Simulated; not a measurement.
# Trilayer MgCl2 in a field along the normal: induced dipole (PBEsol)

A gate puts a field across trilayer MgCl2. How large is the induced dipole, and what happens to the gap?

All values are computed: unnamed code, PBEsol, plane waves, no spin–orbit coupling; sawtooth field with a dipole correction, atoms held at their zero-field places, cell area 15.47 Å². The field is the one in the vacuum. Energy changes count from the zero-field run.

```
field (V/Å)  dipole (e·Å)  energy change (meV)  gap on the path (eV)
       0.05         0.040                 -1.0                  4.82
        0.1             ?                    ?                     ?
        0.2         0.160                -16.0                  4.35
        0.3         0.241                -36.1                  3.98
        0.4         0.321                -64.2                  3.58
```

**Fit.** A least-squares line through the shown values, as rounded, is dipole = 0.000 + 0.803 × field (V/Å); it misses them by 0.001 e·Å at most. The fit misses the rows by 0.000 e·Å on average, and their plain mean by 0.090 e·Å, so the fit does better. The slope is the electronic polarisability of the cell, α = 0.803 e·Å²/V. It also sets the energy, −αF²/2 for a sheet without a dipole of its own: -64.2 meV at 0.4 V/Å. From the weakest to the strongest field the gap on the path changes by -1.24 eV, since the field shifts the levels of one sheet against the other.

**The withheld row.** The prediction is 0.000 + 0.803 × (0.1) = 0.080 e·Å. The run gave dipole 0.080 e·Å, energy change -4.0 meV, gap on the path 4.68 eV. The miss in dipole is +0.000 e·Å, within the scatter of the fitted rows. The mean of the shown rows would have missed by -0.111 e·Å.

Ions don't move, so the lattice part of the screening is missing; semilocal functionals overestimate polarisabilities somewhat.

Measured cost of this study's runs, whether or not they are used above (MgCl2, 9 atoms, cutoff 420 eV), all on 4 threads of Arm Neoverse V2, shared host:

| run | level | k-mesh | runs | wall time |
| --- | --- | --- | --- | --- |
| relaxation of atoms | PBEsol+D3(BJ) | 6×6×1 | 1 | 19 s |
| SCF, states at listed k-points and DOS | PBEsol | 8×8×1 | 1 | 34 s |
| SCF and bands | PBEsol | 8×8×1 | 5 | 40 to 42 s each |

[Logs are printed without paths, hosts, clocks, repeated set-up lines and the standing remarks that a program may print on its own settings, such as how far it seeks lower states.]
